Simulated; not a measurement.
# Ge_Si in SiC (P6_3mc), charge +1, part 2 of 2

One charge state (+1) of a substitutional impurity in SiC (P6_3mc), run in a cell of 108 host atoms with 1 Si taken out and 1 Ge put in.

Plane-wave PAW DFT, r2SCAN; relaxation and single points of a defect supercell at fixed charge in a uniform background.

So far: Starting point; Relaxing the atoms, r2SCAN.

## Step 2: Relaxing the atoms, r2SCAN (continued)

Level of this step: plane-wave PAW DFT, r2SCAN; relaxation of all atoms of a defect supercell at fixed charge in a uniform background; PAW set soft_1.

Relaxation path:

```
step  energy less that of the first step (eV)  largest force component (eV/Å)
   1                                   0.0000                          2.2099
   2                                  -2.7154                          1.1380
   3                                  -3.5432                          0.0876
   4                                  -3.5436                          0.1318
   5                                  -3.5464                          0.0105
   6                                  -3.5464                          0.0105
```

The atoms that moved most (Å, from the sites as typed, ahead of the random displacement):

```
atom      dx      dy      dz  length
 C71  -0.061   0.034   0.022   0.073
C104  -0.015   0.010  -0.068   0.070
 C59  -0.014  -0.057   0.021   0.062
C107   0.042   0.039   0.022   0.061
Si62  -0.019   0.013  -0.013   0.026
Si77  -0.018   0.012   0.002   0.022
Si65  -0.020   0.007   0.002   0.022
Si98  -0.006   0.013  -0.015   0.021
```

The largest force component ends at 0.0105 eV/Å, within the tolerance of 0.02 eV/Å. The energy fell by 3.55 eV, counted from the randomly displaced start.

Neighbours of Ge101 at the end:

```
atom  distance (Å)
 C59         1.950
C107         1.951
 C71         1.951
C104         1.963
Si89         3.087
Si29         3.087
Si53         3.089
 Si5         3.090
Si63         3.090
Si65         3.091
Si77         3.092
Si50         3.097
Si98         3.100
Si51         3.102
Si99         3.102
Si62         3.103
```

## Step 3: Single point

Defect states can disperse in a cell of this size, so the energy is taken again at a 2×2×2 shifted mesh, on the relaxed structure. This run also reports how far each state near the gap is spread, and the spin density at the nuclei.

The sampling is now a 2×2×2 shifted mesh.

qp1_M1.point/input.yaml reads:

```yaml
crystal:
  checkpoint: "../qp1_M1.relax.run"
  host: checkpoint
total_charge: 1
basis:
  ecutwfc: 500
  xc_grid: 2
hamiltonian:
  xc: r2scan
  pseudopotentials: { kind: paw, paw: { folder: soft_1 } }
kpoints:
  mp_grid: { grid: [2, 2, 2], shift: [0.5, 0.5, 0.5] }
magnetization:
  spin_polarized: true
  initial_magnetization: 1
  spin_locking: { lock_magnetization: hard }
scf:
  occupations: { method: fermi_dirac, width: 0.01 }
  max_iter: 60
output:
  forces: true
  eigenvalues: true
  charged_corrections:
    epsilon: [7.09, 7.09, 7.35]
    static_epsilon: [10.43, 10.43, 10.95]
    defect_position: [0.666667, 0.666667, 0.499722]
  eigenstates: { localisation: true }
  populations: true
  efg: {}
  band_densities: [{ bands: [v1, v1] }, { bands: [c1, c1] }]
  write_density: true
  write_potential: true
  volumetric_format: npy
checkpoint:
  read: "../qp1_M1.relax.run"
  write: "../qp1_M1.point.run"
  compress: false
  write_wavefunctions: false
  write_every: 100000
```

Run with:

```bash
$ dft run input.yaml --threads 4 --pin off --max-ram 15073MiB --backend cpu --events-out ev --progress --plain --runs-dir out
```

Numbers of over 12 decimals in the logs are rounded to 6 here.

Log:

```text
[...]
crystal.checkpoint: the structure is that of <dir>, a `relax` run, at its step 6: its result, under r2scan at a charge of 1 e; 108 atoms read, 0 with a starting moment; crystal.structure_sha256 for this input is
[...]
Crystal: 108 atoms, lattice volume = 1116.095 Å³
Basis set: ecut = 500 eV, 28399 PW (Γ), exchange–correlation on 144×144×240 points (8 copies of the dense FFT grid, shifted against one another)
Bands: 329, of which v1, the nominal top of the filled ones, is band 221 counted from 1 (220 counted from 0)
Symmetry: 1 space group operations
[...]
k-points: 4 of 8 (time reversal used)
[...]
Stability of the state it starts from, as read at its close in the collinear treatment: not read, because the mixer in use, unlike msr1, does not test its closes by its own steps (another_mixer); its run was given moments
Starting moments: Σ|m| = 1 μB on 108 of 108 sites; this step starts from the density that it was given
[...]
SCF iter  10: F=-51803.725743 eV  HF=-51803.725743 eV  |F-HF|=1.19e-8  |Δ(HF+E_count)|=   3.00e-8  Δρ=9.00e-7 (↑9.00e-7 ↓8.78e-7)  dr2=2.28e-8  dr2_τ=1.24e-10  dr2_m=3.56e-10  M=1.000 μB ∫|m|=1.144 μB  ethr=2.09e-11  ⟨swp⟩=7.5  Hψ=12790  notcnv=0
SCF 1 converged in 10 iterations: F = -51803.725743 eV  dr2 = 2.28e-8
[...]
this state was not tested for a lower state beside it, because the mixer in use, unlike msr1, does not test its closes by its own steps (another_mixer; see scf.mixing.algorithm and scf.lower_state_search)
SCF converged after 10 iterations
Magnetization: 1.0000 μB (221.0000 up, 220.0000 down)
Absolute magnetization: 1.1472 μB (∫|ρ↑−ρ↓|, with the PAW one-centre terms)
[...]
Per-site moments (μB) at R_I (Å): [(0.000398509, 0.776004), (0.000472317, 0.776052), (0.000378456, 0.776961), [... 105 left out ...]
Free energy (F): -51803.725743 eV
[...]
Internal energy: -51803.721443 eV  (E = F + TS)
E sigma→0 (E₀):  -51803.723593 eV
Entropy (-TS):   -0.004300 eV (-0.040 meV/atom)
Fermi energy:    9.317785 (↑ 10.753603, ↓ 9.259268) eV
[...]
--- Forces (eV/Å), atoms counted from 1 ---
  atom   1  Si    -0.02125176     0.00722818    -0.02385725
  atom   2  Si     0.02075170    -0.01809357    -0.03050947
  [... 2 atoms left out ...]
  atom   5  Si    -0.02051536     0.05691386    -0.01215248
  [... 23 atoms left out ...]
  atom  29  Si    -0.03893684     0.03679060    -0.00013771
  [... 20 atoms left out ...]
  atom  50  Si     0.03169969    -0.00680745    -0.03507155
  [... 2 atoms left out ...]
  atom  53  Si    -0.05188926     0.01626009    -0.01177037
  [... 5 atoms left out ...]
  atom  59  C      0.14310743    -0.02039369     0.06208965
  [... 11 atoms left out ...]
  atom  71  C      0.05308157    -0.03333305     0.03123898
  [... 17 atoms left out ...]
  atom  89  Si    -0.03770647     0.04290454    -0.00779636
  [... 11 atoms left out ...]
  atom 101  Ge    -0.06647793     0.05593332    -0.05149705
  [... 2 atoms left out ...]
  atom 104  C      0.04669183    -0.02637933     0.02067542
  [... 2 atoms left out ...]
  atom 107  C      0.08100837    -0.12572691     0.04945287
  [... 1 atom left out ...]
  max |Σ_I F_I| component: 8.85e-2 eV/Å
--- PAW observables at the nuclei: V_zz in 10²¹ V/m², potentials from the cell's mean, atoms counted from 1 ---
  [... 8 lines on atoms farther from the defect left out ...]
  atom   5  Si V_zz =    -0.242063   η = 0.9543   by run symmetry: allowed
            electrostatic potential = -1361.574539 V   contact ρ = 12850.765600 e/Å³   contact ρ_s (e/Å³): all electrons -0.046422, valence -0.044105
  [... 46 lines on atoms farther from the defect left out ...]
  atom  29  Si V_zz =    +0.241295   η = 0.6658   by run symmetry: allowed
[...]
atom  50  Si V_zz =    -0.300461   η = 0.5647   by run symmetry: allowed
[...]
atom  53  Si V_zz =    +0.242471   η = 0.8374   by run symmetry: allowed
[...]
atom  59  C  V_zz =    +0.906873   η = 0.1723   by run symmetry: allowed
[...]
atom  71  C  V_zz =    +0.783016   η = 0.0671   by run symmetry: allowed
[...]
atom  89  Si V_zz =    +0.273378   η = 0.5030   by run symmetry: allowed
[...]
atom 101  Ge V_zz =    +0.172443   η = 0.4455   by run symmetry: allowed
[...]
atom 104  C  V_zz =    +1.070529   η = 0.1646   by run symmetry: allowed
[...]
atom 107  C  V_zz =    +0.907968   η = 0.1679   by run symmetry: allowed
[...]
F Makov-Payne    = n/a  (the rows are of the electrons' constant alone; dft place-levels tells what screens the charge)
[...]
--- Band table (eV; the first three rows and the last of 8) ---
[...]
[... further k-points left out ...]
--- Löwdin populations: 108 sites ---
  site symbol       q [e]    m [muB]
     0     Si      2.9261    -0.0029
     1     Si      2.9269    -0.0029
  [... 2 atoms left out ...]
     4     Si      2.9364    -0.0031
  [... 23 atoms left out ...]
    28     Si      2.9376    -0.0029
  [... 20 atoms left out ...]
    49     Si      2.9260    -0.0030
  [... 2 atoms left out ...]
    52     Si      2.9364    -0.0031
  [... 5 atoms left out ...]
    58      C      4.9185     0.0250
  [... 11 atoms left out ...]
    70      C      4.9189     0.0234
  [... 17 atoms left out ...]
    88     Si      2.9375    -0.0029
  [... 11 atoms left out ...]
   100     Ge     13.1535    -0.0012
  [... 2 atoms left out ...]
   103      C      4.9249     0.0255
  [... 2 atoms left out ...]
   106      C      4.9186     0.0250
  [... 1 atom left out ...]
  spilling = 0.009788 (of n_electrons = 441.000000)
--- Band densities, each state counted as filled ---
  window                                       electrons  max residual (eV)  cut levels
  bands: [v1, v1]                    1.000000 + 1.000000             1.5e-4           0
  bands: [c1, c1]                    1.000000 + 1.000000             2.6e-4           0
```

Elapsed: 8.3 min, on 4 threads of Arm Neoverse V1, shared host; peak memory 9.2 GiB.

The column dr2 measures how far the density is from self-consistency, as an energy; F and HF (Harris–Foulkes) agree once it is small.

Under r2SCAN at a 2×2×2 shifted mesh the largest force component on this structure is 0.14 eV/Å, so it isn't at rest in these settings.

From eigenstates.tsv, first k-point; energies on the run's zero. The participation number counts the atoms that a state is spread over, of 108; bands count from 0.

```
spin  band  energy (eV)  occupation  participation  largest share on  share
down   215        8.713        1.00           80.6               C33   0.02
down   216        8.859        1.00           72.7               C19   0.02
down   217        8.992        1.00           73.7               C81   0.02
down   218        9.004        1.00           73.1              C104   0.03
down   219        9.083        1.00           82.5               C71   0.02
down   220        9.242        0.85           82.1               C71   0.02
down   221       12.323        0.00          100.4              Si64   0.02
down   222       12.339        0.00          100.4             Si100   0.02
down   223       12.608        0.00           97.5               Si3   0.02
down   224       12.620        0.00           95.0              Si15   0.02
down   225       12.916        0.00          105.8               Si4   0.01
  up   215        8.685        1.00           80.8               C33   0.02
  up   216        8.837        1.00           72.7               C19   0.02
  up   217        8.959        1.00           73.7               C81   0.02
  up   218        8.971        1.00           73.1              C104   0.03
  up   219        9.063        1.00           82.8               C71   0.02
  up   220        9.211        1.00           82.1               C71   0.02
  up   221       12.315        0.00          100.5              Si64   0.02
  up   222       12.331        0.00          100.4             Si100   0.02
  up   223       12.599        0.00           97.4               Si3   0.02
  up   224       12.612        0.00           95.1              Si15   0.02
  up   225       12.908        0.00          105.8               Si4   0.01
```

Löwdin populations of the atoms near the centre, and their excess over far atoms of the same element, which can also hold differences between inequivalent host sites (the log counts sites from 0):

```
 atom  distance from the centre (Å)  electrons  excess
Ge101                          0.01     13.153       -
 C107                          1.95      4.919  -0.048
  C59                          1.95      4.918  -0.048
  C71                          1.96      4.919  -0.047
 C104                          1.96      4.925  -0.041
 Si29                          3.08      2.938   0.001
 Si89                          3.08      2.937   0.001
  Si5                          3.09      2.936   0.000
```

The atoms' spheres hold 0.72 of the 1 μB, none over 0.02 μB.

Isotropic hyperfine couplings from the contact spin densities (Fermi contact term with core polarisation, no dipolar part), the largest:

```
atom  isotope  distance from the centre (Å)  contact spin density (e/Å³)  A (MHz)
Si53     29Si                          3.09                      -0.0464      6.1
 Si5     29Si                          3.09                      -0.0464      6.1
Si62     29Si                          3.11                      -0.0452      5.9
Si50     29Si                          3.09                      -0.0451      5.9
Si98     29Si                          3.10                      -0.0451      5.9
Si29     29Si                          3.08                      -0.0445      5.9
Si89     29Si                          3.08                      -0.0445      5.9
Si99     29Si                          3.10                      -0.0439      5.8
Si51     29Si                          3.10                      -0.0439      5.8
Si61     29Si                          6.16                      -0.0437      5.8
```

Spin density in the ac plane at fractional y = 0.667, through the centre, with atoms of Si and C and Ge within 0.45 Å of it.

Ten even steps from '_' (-0.35 × 1e-3 e/Å³) to '@' (9.84 × 1e-3 e/Å³), each cell a mean:
```
____________________________________________________
==::..________::====..__________::==--..________..--
%%++::______..==%%%%==..______::++%%**::______..--**
##==::______..==****--..______::++##**::______..--**
....____________....____________......____________..
____________________________________________________
______..::::..__________..::..__________..::::..____
______..--::..__________::--::__________..::--..____
____________________________________________________
____________________________________________________
____..::::..__________..::..____________..::..______
____..::::..__________..::..______::..__..::..______
__________________________________..________________
==::__________::==--..________..::==--..________..--
%%++::______..==%%##==..______::##@@##--..____..--##
##==::______..==****--..______::##@@##--..____..--**
....____________....____________..::....__________..
____________________________________________________
______..::..__________..::::..__________..::::______
______::--..__________..::::..__________..--::______
____________________________________________________
____________________________________________________
________......__________......____________......____
______........__________........__________......____
```
Columns run along a (9.2 Å), rows up along c (15.1 Å). Atoms in or near the plane, at fractional coordinates: Si at (0.00, 0.50), Si at (0.00, 0.00), C at (0.00, 0.87), C at (0.00, 0.37), Si at (0.33, 0.50), Si at (0.33, 0.00), C at (0.33, 0.87), C at (0.33, 0.37), Ge at (0.67, 0.50), Si at (0.67, 0.00), C at (0.67, 0.87), C at (0.67, 0.37).

Valence density in the ac plane at fractional y = 0.667, through the centre, with atoms of Si and C and Ge within 0.45 Å of it. It is the smooth field of the valence electrons, not physical close to the nuclei.

Ten steps, logarithmic in the rise over the least value, from '_' (0 e/Å³) to '@' (24 e/Å³), each cell a mean:
```
........__..............____..............____......
--::..______..::----::..______..::----::..____..::--
====::......::--====--::......::======--......::--==
==--::......::--====--::......::--==----::....::----
....................................................
______......____________......____________....______
____..::::::..________..::::::..________..::::..____
____..::::::..________..::::::..______..::::::::..__
______......__________........__________........____
______......____________....______________....______
........::......................::--::..............
__..::::::::::..____..::::..::--##@@%%==::....::....
........__..............____..::**%%##--..____......
--::..______..::----::..______..::--::..______..::--
==--::..__..::--====--::......::======--......::--==
==--::......::--====--::....::--======--::....::--==
....................................................
______......____________......____________....______
____..::::::..________..::::::..________..::::..____
____..::--::..________..::::::..______..::::::::..__
______......__________........__________........____
______......____________......____________....______
........::..........................................
__..::::::::::..____..::::::::::..__..::::::::::....
```
Columns run along a (9.2 Å), rows up along c (15.1 Å). Atoms in or near the plane, at fractional coordinates: Si at (0.00, 0.50), Si at (0.00, 0.00), C at (0.00, 0.87), C at (0.00, 0.37), Si at (0.33, 0.50), Si at (0.33, 0.00), C at (0.33, 0.87), C at (0.33, 0.37), Ge at (0.67, 0.50), Si at (0.67, 0.00), C at (0.67, 0.87), C at (0.67, 0.37).

Electrostatic potential energy in the ac plane at fractional y = 0.667, through the centre, with atoms of Si and C and Ge within 0.45 Å of it. With pseudopotentials it is smooth inside the atoms' cores, unlike the true potential.

Values in eV, 13 rows by 16 columns, each cell a mean:
```
-11   0  11   9  -5 -11  -5   9  11   1 -11  -9   6  11   6  -9
-24   2   7   7  -6 -24  -8   7   7   3 -22 -17   6   6   7 -16
  8   9   4   6  10   8  10   6   4   9   9   9   8   3   8   9
 13  11   7   8  12  13  12   8   7  11  13  13  10   6   9  12
 11   9   3   4  10  11  10   5   3   8  11  11   7   2   6  11
 -1   8  10  10   5  -1   5  10  10   7   1   3   9  10   9   2
-16  -8   9   6 -17 -15 -16   7   9  -6  -9 -10   1  10   1 -20
-12   6  11  10  -1 -13   0  11  11   6 -10  -5   9  11   9  -7
-10   4   2   4  -1 -11   0   4   2   3 -13  -8   5   1   5  -7
 13  12   9  10  12  13  12  10   9  12  13  13  11   8  10  13
 12   9   2   4  10  12  10   4   2   9  12  11   6   1   7  11
 10  10   8   9  10  10  10   9   8  10  10  10   9   8  10  10
-12  -3   9   8  -9 -11  -9   7   9  -2 -12 -12   3   9   4 -13
```
Columns run along a (9.2 Å; values clipped at the 3rd and 97th percentile), rows up along c (15.1 Å). Atoms in or near the plane, at fractional coordinates: Si at (0.00, 0.50), Si at (0.00, 0.00), C at (0.00, 0.87), C at (0.00, 0.37), Si at (0.33, 0.50), Si at (0.33, 0.00), C at (0.33, 0.87), C at (0.33, 0.37), Ge at (0.67, 0.50), Si at (0.67, 0.00), C at (0.67, 0.87), C at (0.67, 0.37).

From the caveats of place-levels on the r2SCAN run of this state at a 2×2×2 shifted mesh, each cut to its opening words:

- charge +1 (1 μB): it parts from the run at its places by a charge that spreads by about 3.7 Å along one vector (1.4 Å or more is wide), by its potential at epsilon [7.09, 7.09, [...]
- charge +1 (1 μB): a band-filling correction moves a carrier to the host's band edge, which changes its energy by -0.233 eV
- charge +1 (1 μB): its alignment with the host at atomic sites is doubtful: the mean over the far sites moves by +0.0891 eV from their farther parts to their nearer, more than [...]
- charge +1 (1 μB): its moments are held at its close (magnetization.spin_locking), by a field of 0.059 eV a Bohr magneton, and its energy and levels are of the state that this [...]
- charge +1 (1 μB): flagged: stability check not made

## Step 4: What came out

```
charge                                                                 : +1
total moment                                                           : 1.00 μB, locked in the input
energy gained in the first finished relaxation of this state as set up : 3.55 eV, from the randomly displaced start
largest displacement from the ideal sites                              : 0.07 Å
neighbours of Ge101                                                    : C 1.95, C 1.95, C 1.95, C 1.96, Si 3.09, Si 3.09, Si 3.09, Si 3.09, Si 3.09, Si 3.09, Si 3.09, Si 3.10, Si 3.10, Si 3.10 Å
move of Ge101 off its site                                             : 0.01 Å
states at the filling edge                                             : filled in part
```

At charge +1 the cell relaxes by 3.55 eV from its start (a figure that depends in part on that start) in its first finished relaxation; after the last one (r2SCAN) atoms stand up to 0.07 Å from the ideal sites. place-levels (r2SCAN) holds charge +1 at 1 μB, and puts (+1/0) at 0.00 eV (with band filling) above the valence top, with a gap of 2.37 eV. The energy fell by 3.546 eV from the randomly displaced start; against the sites as typed, C71 ends farthest off, by 0.07 Å. Against a neutral run at the same places, place-levels reads the difference in charge as wide (3.67 Å where it is widest against the cell, wide from 1.39 Å); the carrier so read can be that of either run. Under r2SCAN at a 2×2×2 shifted mesh, some levels at the filling edge are filled in part, under a smearing of 0.01 eV. Under r2SCAN at a 2×2×2 shifted mesh, the place-levels run that reads this state adds a band-filling term of -0.23 eV, which it does where it finds carriers beyond a band edge of the host. Under r2SCAN the spin or a carrier reads as spread out; as far as it is, those hyperfine couplings shrink as the cell grows and aren't those of a centre alone. What this leaves open: r2SCAN makes the gap too small and tends to spread out bound carriers; force components of up to 0.14 eV/Å remain in a run at the final settings.

[Logs are printed without paths, hosts, clocks, repeated set-up lines and the standing remarks that a program may print on its own settings, such as how far it seeks lower states.]

[Hosts, paths, dates, database ids (printed as entryN), source tags and the programs' standing remarks are cut or masked in the printed files.]

[A defect's name tells the site on which it was built; relaxed atoms can leave that site.]

[For some hosts the program warned that the k-mesh of the response run may be too coarse for force constants and the static dielectric constant; such warnings are not shown here.]
